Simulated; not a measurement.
# MnNi3: which magnetic order is lowest, part 2 of 2

A self-consistent run ends on one state, which hangs on the start. Several orders of MnNi3 are therefore started and their energies compared.

Plane-wave spin-polarised DFT; first run at PBEsol; each input names its own settings.

So far, largest site moment (μB): step 2 (order 1, typed as ferro ++++) 3.19; step 3 (order 2, typed as antiferro q=(0,1/2,1/2) +−+−+−+−) 3.18; step 4 (start 3: antiferro q=(0,0,1/2) +−+−+−+−) 3.18.

## (5) Order 4, typed as antiferro q=(0,0,1/2) +−+−+−−+

Level of this step: PBEsol; plane-wave spin-polarised DFT, collinear, default PAW files, self-consistent single point.

A self-consistent run from these starting moments shows which magnetic state they lead to.

The cell is doubled to 8 atoms to hold this order.

File input.yaml:

```yaml
crystal:
  lattice:
    - [3.593, 0.0, 0.0]
    - [0.0, 3.593, 0.0]
    - [0.0, 0.0, 7.186]
  atoms:
    - { symbol: Mn, position: [0.0, 0.0, 0.0], spin: 3.5 }
    - { symbol: Mn, position: [0.0, 0.0, 0.5], spin: -3.5 }
    - { symbol: Ni, position: [0.0, 0.5, 0.25], spin: 1.0 }
    - { symbol: Ni, position: [0.0, 0.5, 0.75], spin: -1.0 }
    - { symbol: Ni, position: [0.5, 0.0, 0.25], spin: 1.0 }
    - { symbol: Ni, position: [0.5, 0.0, 0.75], spin: -1.0 }
    - { symbol: Ni, position: [0.5, 0.5, 0.0], spin: -1.0 }
    - { symbol: Ni, position: [0.5, 0.5, 0.5], spin: 1.0 }
magnetization:
  spin_polarized: true
kpoints:
  mp_grid: { grid: [10, 10, 5] }
hamiltonian:
  xc: pbesol
scf:
  occupations: { method: fermi_dirac, width: 0.05 }
  lower_state_search: "off"
checkpoint:
  write: ground.run
  compress: false
  write_wavefunctions: false
  write_every: 100000
```

On the command line:

```bash
$ dft run input.yaml --threads 4 --pin off --max-ram 8192MiB --backend cpu --events-out ev --progress --plain --runs-dir out
```

Numbers of over 12 decimals in the logs are rounded to 6 here.

What it wrote:

```text
[...]
Crystal: 8 atoms, lattice volume = 92.769 Å³
Basis set: ecut = 420 eV, 1809 PW (Γ)
Bands: 91, of which v1, the nominal top of the filled ones, is band 69 counted from 1 (68 counted from 0)
Symmetry: 8 space group operations
[...]
k-points: 63 of 500 (time reversal used)
[...]
Starting moments: Σ|m| = 13 μB on 8 of 8 sites
[...]
Per-site moments (μB) at R_I (Å): [(3.179472, 1.048012), (-3.179472, 1.048012), (-3.301597178519978e-5, 1.048012), (3.301597178519077e-5, 1.048012), (-3.301597178530179e-5, 1.048012), (3.3015971785291893e-5, 1.048012), (0.163588, 1.048012), (-0.163588, 1.048012)]
Free energy (F): -42567.429009 eV
[...]
Internal energy: -42567.310247 eV  (E = F + TS)
E sigma→0 (E₀):  -42567.369628 eV
Entropy (-TS):   -0.118762 eV (-14.845 meV/atom)
Fermi energy:    17.081389 eV
[...]
[key lines of the parts left out:]
SCF converged after 25 iterations
Magnetization: 0.0000 μB (69.0000 up, 69.0000 down)
```

Elapsed: 29 s, on 4 threads of Intel Xeon at 2.70GHz, shared host; peak memory 0.92 GiB.

The run ends antiferromagnetic, with moments up to 3.18 μB; some typed moments turned over, 42.5 meV an atom above the first run in free energy.

## (6) Start 5: antiferro q=(0,0,1/2) +−+−−+−+

The cell is doubled to 8 atoms to hold this order.

input.yaml: that of step 5 with these lines changed.

```diff
@@ -10,4 +10,4 @@
     - { symbol: Ni, position: [0.0, 0.5, 0.75], spin: -1.0 }
-    - { symbol: Ni, position: [0.5, 0.0, 0.25], spin: 1.0 }
-    - { symbol: Ni, position: [0.5, 0.0, 0.75], spin: -1.0 }
+    - { symbol: Ni, position: [0.5, 0.0, 0.25], spin: -1.0 }
+    - { symbol: Ni, position: [0.5, 0.0, 0.75], spin: 1.0 }
     - { symbol: Ni, position: [0.5, 0.5, 0.0], spin: -1.0 }
```

What it wrote:

```text
[...]
Crystal: 8 atoms, lattice volume = 92.769 Å³
Basis set: ecut = 420 eV, 1809 PW (Γ)
Bands: 91, of which v1, the nominal top of the filled ones, is band 69 counted from 1 (68 counted from 0)
Symmetry: 8 space group operations
[...]
k-points: 63 of 500 (time reversal used)
[...]
Starting moments: Σ|m| = 13 μB on 8 of 8 sites
[...]
Per-site moments (μB) at R_I (Å): [(3.179468, 1.048012), (-3.179468, 1.048012), (-1.296367080721437e-7, 1.048012), (1.2963670806398647e-7, 1.048012), (1.2963671006414603e-7, 1.048012), (-1.296367100729354e-7, 1.048012), (0.163587, 1.048012), (-0.163587, 1.048012)]
Free energy (F): -42567.429009 eV
[...]
Internal energy: -42567.310248 eV  (E = F + TS)
E sigma→0 (E₀):  -42567.369628 eV
Entropy (-TS):   -0.118762 eV (-14.845 meV/atom)
Fermi energy:    17.081401 eV
[...]
[key lines of the parts left out:]
SCF converged after 22 iterations
Magnetization: 0.0000 μB (69.0000 up, 69.0000 down)
```

The job ended after 25 s (4 threads; peak memory 0.92 GiB; 95 s of CPU time).

The run ends antiferromagnetic, with moments up to 3.18 μB; some typed moments turned over, 42.5 meV an atom above the first run in free energy.

## (7) Order 6, typed as antiferro q=(0,0,1/2) +−+−−++−

The cell is doubled to 8 atoms to hold this order.

input.yaml: that of step 6 with these lines changed.

```diff
@@ -12,4 +12,4 @@
     - { symbol: Ni, position: [0.5, 0.0, 0.75], spin: 1.0 }
-    - { symbol: Ni, position: [0.5, 0.5, 0.0], spin: -1.0 }
-    - { symbol: Ni, position: [0.5, 0.5, 0.5], spin: 1.0 }
+    - { symbol: Ni, position: [0.5, 0.5, 0.0], spin: 1.0 }
+    - { symbol: Ni, position: [0.5, 0.5, 0.5], spin: -1.0 }
 magnetization:
```

What it wrote:

```text
[...]
Crystal: 8 atoms, lattice volume = 92.769 Å³
Basis set: ecut = 420 eV, 1809 PW (Γ)
Bands: 91, of which v1, the nominal top of the filled ones, is band 69 counted from 1 (68 counted from 0)
Symmetry: 8 space group operations
[...]
k-points: 63 of 500 (time reversal used)
[...]
Starting moments: Σ|m| = 13 μB on 8 of 8 sites
[...]
Per-site moments (μB) at R_I (Å): [(3.179472, 1.048012), (-3.179472, 1.048012), (-2.1288889852420077e-6, 1.048012), (2.1288889852336204e-6, 1.048012), (2.128888987088941e-6, 1.048012), (-2.128888987097316e-6, 1.048012), (0.163589, 1.048012), (-0.163589, 1.048012)]
Free energy (F): -42567.429009 eV
[...]
Internal energy: -42567.310248 eV  (E = F + TS)
E sigma→0 (E₀):  -42567.369629 eV
Entropy (-TS):   -0.118761 eV (-14.845 meV/atom)
Fermi energy:    17.081391 eV
[...]
[key lines of the parts left out:]
SCF converged after 22 iterations
Magnetization: 0.0000 μB (69.0000 up, 69.0000 down)
```

Wall time 23 s (4 threads); peak memory 0.92 GiB.

The run ends antiferromagnetic, with moments up to 3.18 μB; some typed moments fell under 0.15 μB, 42.5 meV an atom above the first run in free energy.

## (8) The states side by side

Lowest of the starts tried; no proof of the ground state; «order kept» is no where a typed moment turned over or fell under 0.15 μB. Ranking, by row:

```csv
typed order,final state,order kept,energy over the lowest (meV an atom),energy (meV a magnetic atom),largest moment (μB),net moment (μB a cell),atoms
ferro ++++,ferromagnetic,yes,0,0,3.189,4.885,4
"antiferro q=(0,0,1/2) +-+--++-",antiferromagnetic,no,42.5,42.5,3.179,0,8
"antiferro q=(0,0,1/2) +-+-+--+",antiferromagnetic,no,42.5,42.5,3.179,0,8
"antiferro q=(0,0,1/2) +-+--+-+",antiferromagnetic,no,42.5,42.5,3.179,0,8
"antiferro q=(0,0,1/2) +-+-+-+-",antiferromagnetic,no,42.5,42.5,3.179,0,8
"antiferro q=(0,1/2,1/2) +-+-+-+-",antiferromagnetic,no,43.77,43.77,3.178,0,8
```

## (9) Summary of results

```
lowest state found                : ferromagnetic (typed ferro ++++)
largest site moment in that state : 3.19 μB
net moment a cell in that state   : 4.88 μB
next state                        : antiferromagnetic, 42.5 meV a magnetic atom higher
```

**Reading.** Of the runs that finished, the ferromagnetic state from the start «ferro ++++» lies lowest, with moments up to 3.19 μB, 42 meV a magnetic atom below the next, an antiferromagnetic state. 5 of 6 starts lost or turned typed moments, so their energies belong to the state reached, not the one typed.

To bear in mind: Only free energies at a smearing of 0.05 eV are compared; with states at the Fermi level the differences shift at zero width. Only 3 distinct collinear end states were compared; further patterns, canted and longer-period orders are not in the ranking. The cell is a database entry; whether it is the phase that this substance takes at low temperature was not checked, so the results belong to this structure alone. The program's own search for lower states was off in the run that this rests on.

[Logs and program files are shortened in this print: banners, set-up blocks, solver, clock and traceback lines can be left out without a mark of their own.]

[Logs are printed without paths, hosts, clocks, repeated set-up lines and the standing remarks that a program may print on its own settings, such as how far it seeks lower states.]

[Hosts, paths, dates, database ids (printed as entryN), source tags and the programs' standing remarks are cut or masked in the printed files.]

[Where a cell is said to come from a database of computed structures, the database is the Materials Project.]
